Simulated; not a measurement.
# The hydrogen interstitial H_i (bond centre, by P) in GaP (F-43m) at charge 0

Wanted: the geometry of H_i (bond centre, by P) at charge 0 in GaP (F-43m), and the states that it brings. We take a cell of 54 host atoms with 1 H put in.

Main program and level: unnamed code; plane-wave PAW DFT, r2SCAN and HSE06; relaxation and single points of a defect supercell.

## (1) The starting structure

The cell holds 55 atoms: 27 Ga, 27 P and 1 H. Cell: a = 11.565 Å, b = 11.565 Å, c = 11.565 Å, α = 60.0°, β = 60.0°, γ = 60.0°. It derives from GaP (space group F-43m). Nearest the centre at fractional (0.625, 0.625, 0.292): H55 at 0.00 Å, Ga51 at 1.18 Å, P26 at 1.18 Å, P28 at 2.97 Å, Ga49 at 2.97 Å, P44 at 2.97 Å, P32 at 2.97 Å, Ga45 at 2.97 Å.

Coordinates:

```xyz
55
Lattice="0.0000 8.1774 8.1774 8.1774 0.0000 8.1774 8.1774 8.1774 0.0000" Properties=species:S:1:pos:R:3 pbc="T T T"
Ga    0.0000    0.0000    0.0000
P     4.0887    4.0887    4.0887
Ga    2.7258    2.7258    0.0000
P     6.8145    6.8145    4.0887
Ga    5.4517    5.4517    0.0000
P     9.5404    9.5404    4.0887
Ga    2.7258    0.0000    2.7258
P     6.8145    4.0887    6.8145
Ga    5.4516    2.7258    2.7258
P     9.5403    6.8145    6.8145
Ga    8.1774    5.4517    2.7258
P    12.2662    9.5404    6.8145
Ga    5.4517    0.0000    5.4517
P     9.5404    4.0887    9.5404
Ga    8.1774    2.7258    5.4517
P    12.2662    6.8145    9.5404
Ga   10.9033    5.4517    5.4517
P    14.9920    9.5404    9.5404
Ga    0.0000    2.7258    2.7258
P     4.0887    6.8145    6.8145
Ga    2.7258    5.4516    2.7258
P     6.8145    9.5403    6.8145
Ga    5.4517    8.1774    2.7258
P     9.5404   12.2662    6.8145
Ga    2.7258    2.7258    5.4516
P     6.8145    6.8145    9.5403
Ga    5.4516    5.4516    5.4516
P     9.5403    9.5403    9.5403
Ga    8.1774    8.1774    5.4516
P    12.2662   12.2662    9.5403
Ga    5.4517    2.7258    8.1774
P     9.5404    6.8145   12.2662
Ga    8.1774    5.4516    8.1774
P    12.2662    9.5403   12.2662
Ga   10.9033    8.1774    8.1774
P    14.9920   12.2662   12.2662
Ga    0.0000    5.4517    5.4517
P     4.0887    9.5404    9.5404
Ga    2.7258    8.1774    5.4517
P     6.8145   12.2662    9.5404
Ga    5.4517   10.9033    5.4517
P     9.5404   14.9920    9.5404
Ga    2.7258    5.4517    8.1774
P     6.8145    9.5404   12.2662
Ga    5.4516    8.1774    8.1774
P     9.5403   12.2662   12.2662
Ga    8.1774   10.9033    8.1774
P    12.2662   14.9920   12.2662
Ga    5.4517    5.4517   10.9033
P     9.5404    9.5404   14.9920
Ga    8.1774    8.1774   10.9033
P    12.2662   12.2662   14.9920
Ga   10.9033   10.9033   10.9033
P    14.9920   14.9920   14.9920
H     7.4960    7.4960   10.2218
```

Screening for the image-charge correction: ε∞ = 10.68, ε0 = 12.72, computed on the host (DFPT, PBEsol).

The cell's shortest repeat is 11.6 Å.

The run is spin-polarised, with the moment locked to 1 μB.

## (2) Geometry, r2SCAN

Each atom starts 0.05 Å or so off its site in a random direction: a symmetric start keeps its symmetry, and would miss off-centre moves and Jahn–Teller distortions. Forces are taken on a 2×2×2 shifted mesh. The electron count is odd, so at least one spin is unpaired; this run locks the moment at 1 μB.

q0_M1.relax/input.yaml reads:

```yaml
crystal:
  lattice:
    - [0.0, 2.7258125, 2.7258125]
    - [2.7258125, 0.0, 2.7258125]
    - [2.7258125, 2.7258125, 0.0]
  atoms:
    - { symbol: Ga, position: [0.0, 0.0, 0.0] }
    - { symbol: P, position: [0.75, 0.75, 0.75] }
  supercell: [3, 3, 3]
  defects: [{ interstitial: { symbol: H, position: [0.625, 0.625, 0.291667] } }]
basis:
  ecutwfc: 500
  xc_grid: 2
hamiltonian:
  xc: r2scan
  pseudopotentials: { kind: paw, paw: { folder: soft_1 } }
kpoints:
  mp_grid: { grid: [2, 2, 2], shift: [0.5, 0.5, 0.5] }
magnetization:
  spin_polarized: true
  initial_magnetization: 1
  spin_locking: { lock_magnetization: hard }
scf:
  occupations: { method: fixed }
  max_iter: 60
output:
  forces: true
  charged_corrections:
    epsilon: 10.68
    static_epsilon: 12.72
    defect_position: [0.625, 0.625, 0.291667]
relax:
  f_tol: 0.02
  max_steps: 60
  random_displacement: { amplitude: 0.05, seed: 173 }
checkpoint:
  write: "../q0_M1.relax.run"
  compress: false
  write_wavefunctions: true
  write_every: 100000
```

On the command line:

```bash
$ dft run input.yaml --threads 32 --pin off --max-ram 84787MiB --backend cuda --events-out ev --progress --plain --runs-dir out --max-vram 78GiB
```

Numbers of over 12 decimals in the logs are rounded to 6 here.

The program printed:

```text
[... repeated set-up lines and file paths are left out, and long positions are rounded to six places ...]
Warning: This run holds its total moment fixed (magnetization.spin_locking.lock_magnetization: hard) and mixes its density by anderson or broyden (scf.mixing.algorithm, typed or taken by auto). [...]
Engine: dft, aarch64-unknown-linux-gnu
Pseudopotentials: kind: paw
Pseudopotential: Ga, paw, valence charge 13, recommended cutoff 500 eV (meta_gga), soft_1/Ga.paw
Pseudopotential: P, paw, valence charge 5, recommended cutoff 500 eV (meta_gga), soft_1/P.paw
Pseudopotential: H, paw, valence charge 1, recommended cutoff 500 eV (meta_gga), soft_1/H.paw
Functional definition: r2SCAN
  parameter k0 = 0.174
  parameter k1 = 0.065
  parameter a1 = 4.9479
  exchange = r2scan_x(k0 = k0, k1 = k1, a1 = a1)
  correlation = r2scan_c
[...]
Crystal: 55 atoms, lattice volume = 1093.658 Å³
Basis set: ecut = 500 eV, 27725 PW (Γ), exchange–correlation on 180×180×180 points (8 copies of the dense FFT grid, shifted against one another)
Bands: 299, of which v1, the nominal top of the filled ones, is band 244 counted from 1 (243 counted from 0)
Symmetry: 1 space group operations
k-points: 4 of 8 (time reversal used)
Non-local potential: Ga, projectors of the file, l = 0: 2, l = 1: 2, l = 2: 3, l = 3: 1
Non-local potential: P, projectors of the file, l = 0: 2, l = 1: 2, l = 2: 1
Non-local potential: H, projectors of the file, l = 0: 2, l = 1: 1
PAW form: soft (Blöchl's): semilocal exchange-correlation on the pseudo side does not see the compensation charge
PAW frozen core: Ga, regenerated for the run's functional (the file was generated under x = pbe(κ = 0.804, μ = 0.219515), c = pbe(β = 0.066725))
PAW frozen core: P, regenerated for the run's functional (the file was generated under x = pbe(κ = 0.804, μ = 0.219515), c = pbe(β = 0.066725))
PAW one-centre angular grid: Ga, 590 points (default); XC on 160 Gauss nodes
PAW one-centre angular grid: P, 302 points (default); XC on 160 Gauss nodes
PAW one-centre angular grid: H, 302 points (default); XC on 160 Gauss nodes
Initial density: superposition of atomic densities (chi_scale 0.1, normalization cell)
Starting moments: Σ|m| = 1 μB on 55 of 55 sites
Initial wavefunctions: pseudopotential atomic-orbital guess
[...]
Functional: x = r2scan, c = r2scan; τ floored in thin density (d = 2e-4 eV/Å³)
SCF iter   1: F=—  HF=-122872.240161 eV  |Δ(HF+E_count)|=         —  Δρ=2.59e-2 (↑2.47e-2 ↓2.59e-2)  dr2=2.39e1  dr2_τ=1.62e-1  dr2_m=1.96e-2  M=1.000 μB ∫|m|=1.009 μB  Hψ=8328
preconditioner: auto → Resta (q_TF=auto, 2.384 Å⁻¹)  ε∞=4.0  [insulator: Δε(μ)=0.027 eV  Ē_g=14.273 eV  n_scr=258 (ndim 8)  ℏωp=24.8 eV  f_vac=0.000  ε∞_Penn≈4.0]
spin=Collinear: Resta preconditioning applied to the charge; magnetization (m = ρ↑ − ρ↓) channel mixes plain (no charge-response kernel on spin).
SCF iter   2: F=—  HF=-122871.061168 eV  |Δ(HF+E_count)|=    1.18e0  Δρ=1.93e-2 (↑1.93e-2 ↓1.91e-2)  dr2=1.22e1  dr2_τ=2.08e-2  dr2_m=6.86e-4  M=1.000 μB ∫|m|=1.036 μB  Hψ=2681  κ⁻¹=1.0e0(r=1)
[...]
SCF iter  11: F=-122871.234560 eV  HF=-122871.234556 eV  |Δ(HF+E_count)|=   8.66e-6  Δρ=1.01e-5 (↑9.00e-6 ↓1.01e-5)  dr2=1.93e-6  dr2_τ=2.06e-8  dr2_m=3.11e-8  M=1.000 μB ∫|m|=1.051 μB  Hψ=8271
SCF 1 converged in 11 iterations: F = -122871.234560 eV  dr2 = 1.93e-6
  greatest PAW one-centre occupation: 0.995 electrons in one spin orbital (limit 2), on the Ga atom at site 50 (counted from 0), in its partial waves of l = 2
relax step   1: F+E_penalty+E_count = -122871.23456032 eV  Δ(F+E_penalty+E_count) = +0.000e0 eV  max|allowed force component| = 8.699e0 eV/Å  Δτ_max = 0.0000 Å  (11 SCF iters, dr2 threshold 1.00e-5 eV, accepted)
[... the SCF cycles and remarks between the steps are left out from here to the last step ...]
relax step   2: F+E_penalty+E_count = -122874.90185440 eV  Δ(F+E_penalty+E_count) = -3.667e0 eV  max|allowed force component| = 4.385e0 eV/Å  Δτ_max = 0.1945 Å  (8 SCF iters, dr2 threshold 1.00e-4 eV, accepted)
relax step   3: F+E_penalty+E_count = -122876.54489259 eV  Δ(F+E_penalty+E_count) = -1.643e0 eV  max|allowed force component| = 1.405e0 eV/Å  Δτ_max = 0.2000 Å  (9 SCF iters, dr2 threshold 1.00e-4 eV, accepted)
relax step   4: F+E_penalty+E_count = -122876.90004147 eV  Δ(F+E_penalty+E_count) = -3.551e-1 eV  max|allowed force component| = 4.956e-1 eV/Å  Δτ_max = 0.2000 Å  (7 SCF iters, dr2 threshold 1.00e-4 eV, accepted)
relax step   5: F+E_penalty+E_count = -122876.95277657 eV  Δ(F+E_penalty+E_count) = -5.274e-2 eV  max|allowed force component| = 1.253e-1 eV/Å  Δτ_max = 0.1658 Å  (7 SCF iters, dr2 threshold 2.52e-5 eV, accepted)
relax step   6: F+E_penalty+E_count = -122876.96025522 eV  Δ(F+E_penalty+E_count) = -7.479e-3 eV  max|allowed force component| = 7.242e-2 eV/Å  Δτ_max = 0.0295 Å  (7 SCF iters, dr2 threshold 1.00e-6 eV, accepted)
[...]
SCF 7 converged in 8 iterations: F = -122876.961202 eV  dr2 = 1.63e-8
relax step   7: F+E_penalty+E_count = -122876.96120213 eV  Δ(F+E_penalty+E_count) = -9.469e-4 eV  max|allowed force component| = 9.294e-3 eV/Å  Δτ_max = 0.0137 Å  (8 SCF iters, accepted)
[...]
NSCF: frozen V_eff on 4 k-points
the band table was solved once a step of the walk had ended and its energy, with any forces and stress, was formed, with the checks that follow a solve (11617 applications of the Hamiltonian). They found nothing against the state; [...]
[...]
iter 1 solved again at ethr=3.39e-12 eV; its pass at ethr=3.10e-3 eV (dr2=1.65e-8 eV) is discarded
SCF iter   1: F=—  HF=-122876.961202 eV  |Δ(HF+E_count)|=         —  Δρ=6.89e-7 (↑6.89e-7 ↓6.87e-7)  dr2=1.63e-8  dr2_τ=9.63e-11  dr2_m=3.95e-10  M=1.000 μB ∫|m|=1.126 μB  Hψ=8588
[...]
SCF iter   2: F=-122876.961202 eV  HF=-122876.961202 eV  |Δ(HF+E_count)|=   9.95e-9  Δρ=5.18e-7 (↑5.18e-7 ↓5.18e-7)  dr2=1.00e-8  dr2_τ=4.96e-11  dr2_m=2.52e-11  M=1.000 μB ∫|m|=1.126 μB  Hψ=4952
SCF 8 converged in 2 iterations: F = -122876.961202 eV  dr2 = 1.00e-8
[...]
NSCF: frozen V_eff on 4 k-points
the band table was solved once a step of the walk had ended and its energy, with any forces and stress, was formed, with the checks that follow a solve (8582 applications of the Hamiltonian). They found nothing against the state; [...]
SCF converged after 2 iterations
Stability not checked: this state was not tested for a lower state beside it, because the mixer in use, unlike msr1, does not test its closes by its own steps (another_mixer; see scf.mixing.algorithm and scf.lower_state_search)
Magnetization: 1.0000 μB (244.0000 up, 243.0000 down)
Absolute magnetization: 1.1262 μB (∫|ρ↑−ρ↓|, with the PAW one-centre terms)
Spin contamination: 0.0059 ħ² per cell (⟨S²⟩ above its minimum at these occupations)
Per-site moments (μB) at R_I (Å): [(0.000293687, 0.973209), (-0.000331121, 0.973639), (0.00121111, 0.973583), [... 6 left out ...]
Free energy (F): -122876.961202 eV
Harris-Foulkes:  -122876.961202 eV  (|F-HF|=1.12e-8)
Internal energy: -122876.961202 eV  (E = F + TS)
E sigma→0 (E₀):  -122876.961202 eV
Fermi energy:    8.355931 (↑ 8.355931, ↓ 6.750763) eV
--- Per-component energies (eV) ---
  E_band       = -1827.820496
  E_kinetic    = 4883.259759
  E_local      = -45379.881023  (includes V_loc(G=0)·N_el)
  E_nonlocal   = -1593.502805
  E_hartree    = 27533.897858
  E_xc         = -3406.967679
  E_vxc        = -3342.127170  (∫ρ·V_xc dr)
  E_paw        = -69471.956757  (= ΣΔE_a)
  E_vpaw       = -11623.612754  (= ΣTr[D̂ρ^β])
  E_aug_tail   = 0.000753  (compensation charges beyond the density's cutoff)
  E_vtau       = 160.246797  (kinetic-family band-sum trace: ∫τ·v_τ [+ j·A + Jᵃ·Aᵃ] dr)
  E_ewald      = -35421.725804
  E_core_change = -20.085504  (= ΣΔE_core)
  E_smearing   = -0.000000  (= −TS)
  E_closure    = -0.000000  (closes the sum)
  Σ components = -122876.961202   (vs F -122876.961202, Δ=0.00e0)
--- Forces (eV/Å), atoms counted from 1 ---
  atom   1  Ga    -0.00023708    -0.00059352     0.00158716
  atom   2  P      0.00006106     0.00006731     0.00134009
  [... 4 atoms left out ...]
  [... 49 more lines of this table ...]
  max |Σ_I F_I| component: 1.15e-3 eV/Å
--- Band table (eV; the first three rows and the last of 8) ---
  k-point 0 ↑: bands = ["-8.2230", "-8.2229", "-8.2195", "-8.2179", "-8.2157", "-8.2156", "-8.2068", "-8.2061", "-8.2057", "-8.2057", [... rest cut ...]
  k-point 1 ↑: bands = ["-8.2298", "-8.2246", "-8.2227", "-8.2173", "-8.2155", "-8.2104", "-8.2070", "-8.2066", "-8.2030", "-8.2025", [... rest cut ...]
--- Relaxed structure (7 steps of the walk, 7 accepted, 0 SCFs on fresh bases) ---
  F+E_penalty+E_count = -122876.96120213 eV   max|allowed force component| = 9.294e-3 eV/Å
  atoms:
    - { symbol: Ga, position: [0.000258, 8.189956630404846e-5, 0.001370] }
    - { symbol: P, position: [0.249652, 0.249473, 0.250661] }
    [... 4 atoms left out ...]
  [... 49 more lines of this table ...]
```

Elapsed: 21 s, on 1 × NVIDIA GB200 with 32 threads of Arm Neoverse V2, shared host; peak memory 5 GiB; 1.8 min of CPU time.

Relaxation path:

```csv
step,energy less that of the first step (eV),largest force component (eV/Å)
1,0.0000,8.6987
2,-3.6673,4.3846
3,-5.3103,1.4052
4,-5.6655,0.4956
5,-5.7182,0.1253
6,-5.7257,0.0724
7,-5.7266,0.0093
```

The atoms that moved most (Å, from the sites as typed, ahead of the random displacement, the mean shift of all atoms taken out):

```csv
atom,dx,dy,dz,length
P26,-0.311,-0.311,-0.311,0.539
Ga51,0.197,0.197,0.197,0.341
H55,-0.088,-0.089,-0.091,0.155
Ga33,0.020,-0.063,-0.064,0.092
Ga45,-0.063,0.020,-0.063,0.091
Ga49,-0.062,-0.063,0.021,0.091
P28,0.043,0.043,-0.001,0.061
P32,0.042,-0.001,0.043,0.060
```

The largest force component ends at 0.0093 eV/Å, within the tolerance of 0.02 eV/Å. The energy fell by 5.73 eV, counted from the randomly displaced start.

Neighbours of H55 at the end:

```csv
atom,distance (Å)
P26,1.564
Ga51,1.676
Ga33,2.961
Ga45,2.962
Ga49,2.963
P28,3.133
P32,3.134
P44,3.135
```

## (3) Single point on the relaxed structure

This run also reports how far each state near the gap is spread, and the spin density at the nuclei.

q0_M1.semi/input.yaml reads:

```yaml
crystal:
  checkpoint: "../q0_M1.relax.run"
  host: checkpoint
basis:
  ecutwfc: 500
  xc_grid: 2
hamiltonian:
  xc: r2scan
  pseudopotentials: { kind: paw, paw: { folder: soft_1 } }
kpoints:
  mp_grid: { grid: [2, 2, 2], shift: [0.5, 0.5, 0.5] }
magnetization:
  spin_polarized: true
  initial_magnetization: 1
  spin_locking: { lock_magnetization: hard }
scf:
  occupations: { method: fixed }
  max_iter: 60
output:
  forces: true
  charged_corrections:
    epsilon: 10.68
    static_epsilon: 12.72
    defect_position: [0.625, 0.625, 0.291667]
  eigenvalues: true
  eigenstates: { localisation: true }
  efg: {}
checkpoint:
  read: "../q0_M1.relax.run"
  write: "../q0_M1.semi.run"
  compress: false
  write_wavefunctions: false
  write_every: 100000
```

The program printed:

```text
[...]
crystal.checkpoint: the structure is that of <dir>, a `relax` run, at its step 7: its result, under r2scan at a charge of 0 e; 55 atoms read, 0 with a starting moment; crystal.structure_sha256 for this input is
[...]
device memory: the entry about to start is reckoned to put 24.9 GiB on a device that reports 160.8 GiB free (of which the cap on the GPU budget leaves the run 78.0 GiB)
GPU FFT provider: cuFFT
GPU libraries: cuBLAS 13.8.1, cuFFT 12.4.0, cuSOLVER 12.3.2
GPU matrix products: emulated (plane waves: as basis.precision tells), large ones in fixed point in workspaces of 1.00 GiB
Crystal: 55 atoms, lattice volume = 1093.658 Å³
Basis set: ecut = 500 eV, 27725 PW (Γ), exchange–correlation on 180×180×180 points (8 copies of the dense FFT grid, shifted against one another)
Bands: 299, of which v1, the nominal top of the filled ones, is band 244 counted from 1 (243 counted from 0)
Symmetry: 1 space group operations
[...]
k-points: 4 of 8 (time reversal used)
[...]
Stability of the state it starts from, as read at its close in the collinear treatment: not read, because the mixer in use, unlike msr1, does not test its closes by its own steps (another_mixer); its run was given moments
Starting moments: Σ|m| = 1 μB on 55 of 55 sites; this step starts from the density that it was given
[...]
GPU buffer pool allocated for 729000 grid points (all kernels)
GPU transforms: local potential and band sums: pruned to the plane-wave sphere, on 90×90×90
[...]
SCF iter   1: F=—  HF=-122876.961202 eV  |Δ(HF+E_count)|=         —  Δρ=5.18e-7 (↑5.18e-7 ↓5.18e-7)  dr2=1.00e-8  dr2_τ=4.96e-11  dr2_m=2.63e-11  M=1.000 μB ∫|m|=1.126 μB  Hψ=5888
[...]
SCF iter   2: F=-122876.961202 eV  HF=-122876.961202 eV  |Δ(HF+E_count)|=   5.24e-9  Δρ=4.06e-7 (↑4.06e-7 ↓4.05e-7)  dr2=6.33e-9  dr2_τ=2.95e-11  dr2_m=2.05e-12  M=1.000 μB ∫|m|=1.126 μB  Hψ=4231
SCF 1 converged in 2 iterations: F = -122876.961202 eV  dr2 = 6.33e-9
[...]
this state was not tested for a lower state beside it, because the mixer in use, unlike msr1, does not test its closes by its own steps (another_mixer; see scf.mixing.algorithm and scf.lower_state_search)
SCF converged after 2 iterations
Magnetization: 1.0000 μB (244.0000 up, 243.0000 down)
Absolute magnetization: 1.1262 μB (∫|ρ↑−ρ↓|, with the PAW one-centre terms)
[...]
Per-site moments (μB) at R_I (Å): [(0.000293682, 0.973209), (-0.000331116, 0.973639), (0.00121111, 0.973583), [... 6 left out ...]
Free energy (F): -122876.961202 eV
[...]
Internal energy: -122876.961202 eV  (E = F + TS)
E sigma→0 (E₀):  -122876.961202 eV
Fermi energy:    8.355928 (↑ 8.355928, ↓ 6.750763) eV
[...]
--- Forces (eV/Å), atoms counted from 1 ---
  atom   1  Ga    -0.00023723    -0.00059352     0.00158861
  atom   2  P      0.00006089     0.00006724     0.00134019
  [... 4 atoms left out ...]
  [... 49 more lines of this table ...]
  max |Σ_I F_I| component: 1.15e-3 eV/Å
--- PAW observables at the nuclei: V_zz in 10²¹ V/m², potentials from the cell's mean, atoms counted from 1 ---
  [...]
--- Band table (eV; the first three rows and the last of 8) ---
[...]
```

Run time: 8.7 s. Hardware: 1 × NVIDIA GB200 with 32 threads; peak memory 3.1 GiB.

States next to the filling edge at the first k-point, on the run's own zero (eigenstates.tsv). The participation number counts the atoms that a state is spread over, of 55; bands count from 0.

| spin | band | energy (eV) | occupation | participation | largest share on | share |
| --- | --- | --- | --- | --- | --- | --- |
| down | 237 | 5.923 | 1.00 | 39.8 | P14 | 0.04 |
| down | 238 | 5.971 | 1.00 | 46.1 | P6 | 0.03 |
| down | 239 | 6.180 | 1.00 | 44.5 | P8 | 0.03 |
| down | 240 | 6.180 | 1.00 | 44.5 | P20 | 0.03 |
| down | 241 | 6.751 | 1.00 | 42.9 | P8 | 0.03 |
| down | 242 | 6.751 | 1.00 | 42.9 | P30 | 0.03 |
| down | 243 | 8.730 | 0.00 | 23.0 | P26 | 0.14 |
| down | 244 | 8.959 | 0.00 | 52.4 | Ga5 | 0.03 |
| down | 245 | 9.037 | 0.00 | 53.8 | Ga1 | 0.02 |
| down | 246 | 9.037 | 0.00 | 53.8 | Ga23 | 0.02 |
| down | 247 | 9.130 | 0.00 | 34.5 | Ga51 | 0.09 |
| up | 238 | 5.955 | 1.00 | 45.1 | P6 | 0.03 |
| up | 239 | 6.164 | 1.00 | 44.6 | P16 | 0.03 |
| up | 240 | 6.164 | 1.00 | 44.6 | P20 | 0.03 |
| up | 241 | 6.736 | 1.00 | 42.8 | P8 | 0.03 |
| up | 242 | 6.736 | 1.00 | 42.8 | P30 | 0.03 |
| up | 243 | 8.154 | 1.00 | 9.2 | P26 | 0.26 |
| up | 244 | 8.903 | 0.00 | 44.5 | Ga51 | 0.07 |
| up | 245 | 9.026 | 0.00 | 49.6 | Ga51 | 0.04 |
| up | 246 | 9.028 | 0.00 | 54.0 | Ga1 | 0.02 |
| up | 247 | 9.028 | 0.00 | 53.9 | Ga43 | 0.02 |
| up | 248 | 9.281 | 0.00 | 50.4 | Ga51 | 0.04 |

Under r2SCAN at the first k-point of a 2×2×2 shifted mesh, the highest filled state is spin up, spread over 9 of 55 atoms, and the lowest empty one, 0.58 eV above it, is spin down, spread over 23 of 55 atoms.

The largest moments in the atoms' spheres: P26 0.06, H55 0.03, Ga51 0.02, P28 0.01, P32 0.01, P44 0.01 μB.

Contact couplings A = (2/3) μ0 ge μB gN μN ρs / (2S h), for each element's most abundant magnetic isotope:

```
atom  isotope  distance from the centre (Å)  contact spin density (e/Å³)  A (MHz)
Ga51     69Ga                          1.52                         5.96    950.8
 P26      31P                          1.72                         1.07    287.7
Ga53     69Ga                          4.89                        0.726    115.7
Ga39     69Ga                          4.88                        0.723    115.2
Ga15     69Ga                          4.88                        0.720    114.7
Ga49     69Ga                          3.06                        0.485     77.3
Ga45     69Ga                          3.07                        0.484     77.2
Ga33     69Ga                          3.06                        0.484     77.1
 P30      31P                          4.90                        0.284     76.3
 P20      31P                          4.90                        0.284     76.3
```

(Part 1 of 2 ends here.)

[Logs are printed without paths, hosts, clocks, repeated set-up lines and the standing remarks that a program may print on its own settings, such as how far it seeks lower states.]

[Hosts, paths, dates, database ids (printed as entryN), source tags and the programs' standing remarks are cut or masked in the printed files.]

[A defect's name tells the site on which it was built; relaxed atoms can leave that site.]

[For some hosts the program warned that the k-mesh of the response run may be too coarse for force constants and the static dielectric constant; such warnings are not shown here.]
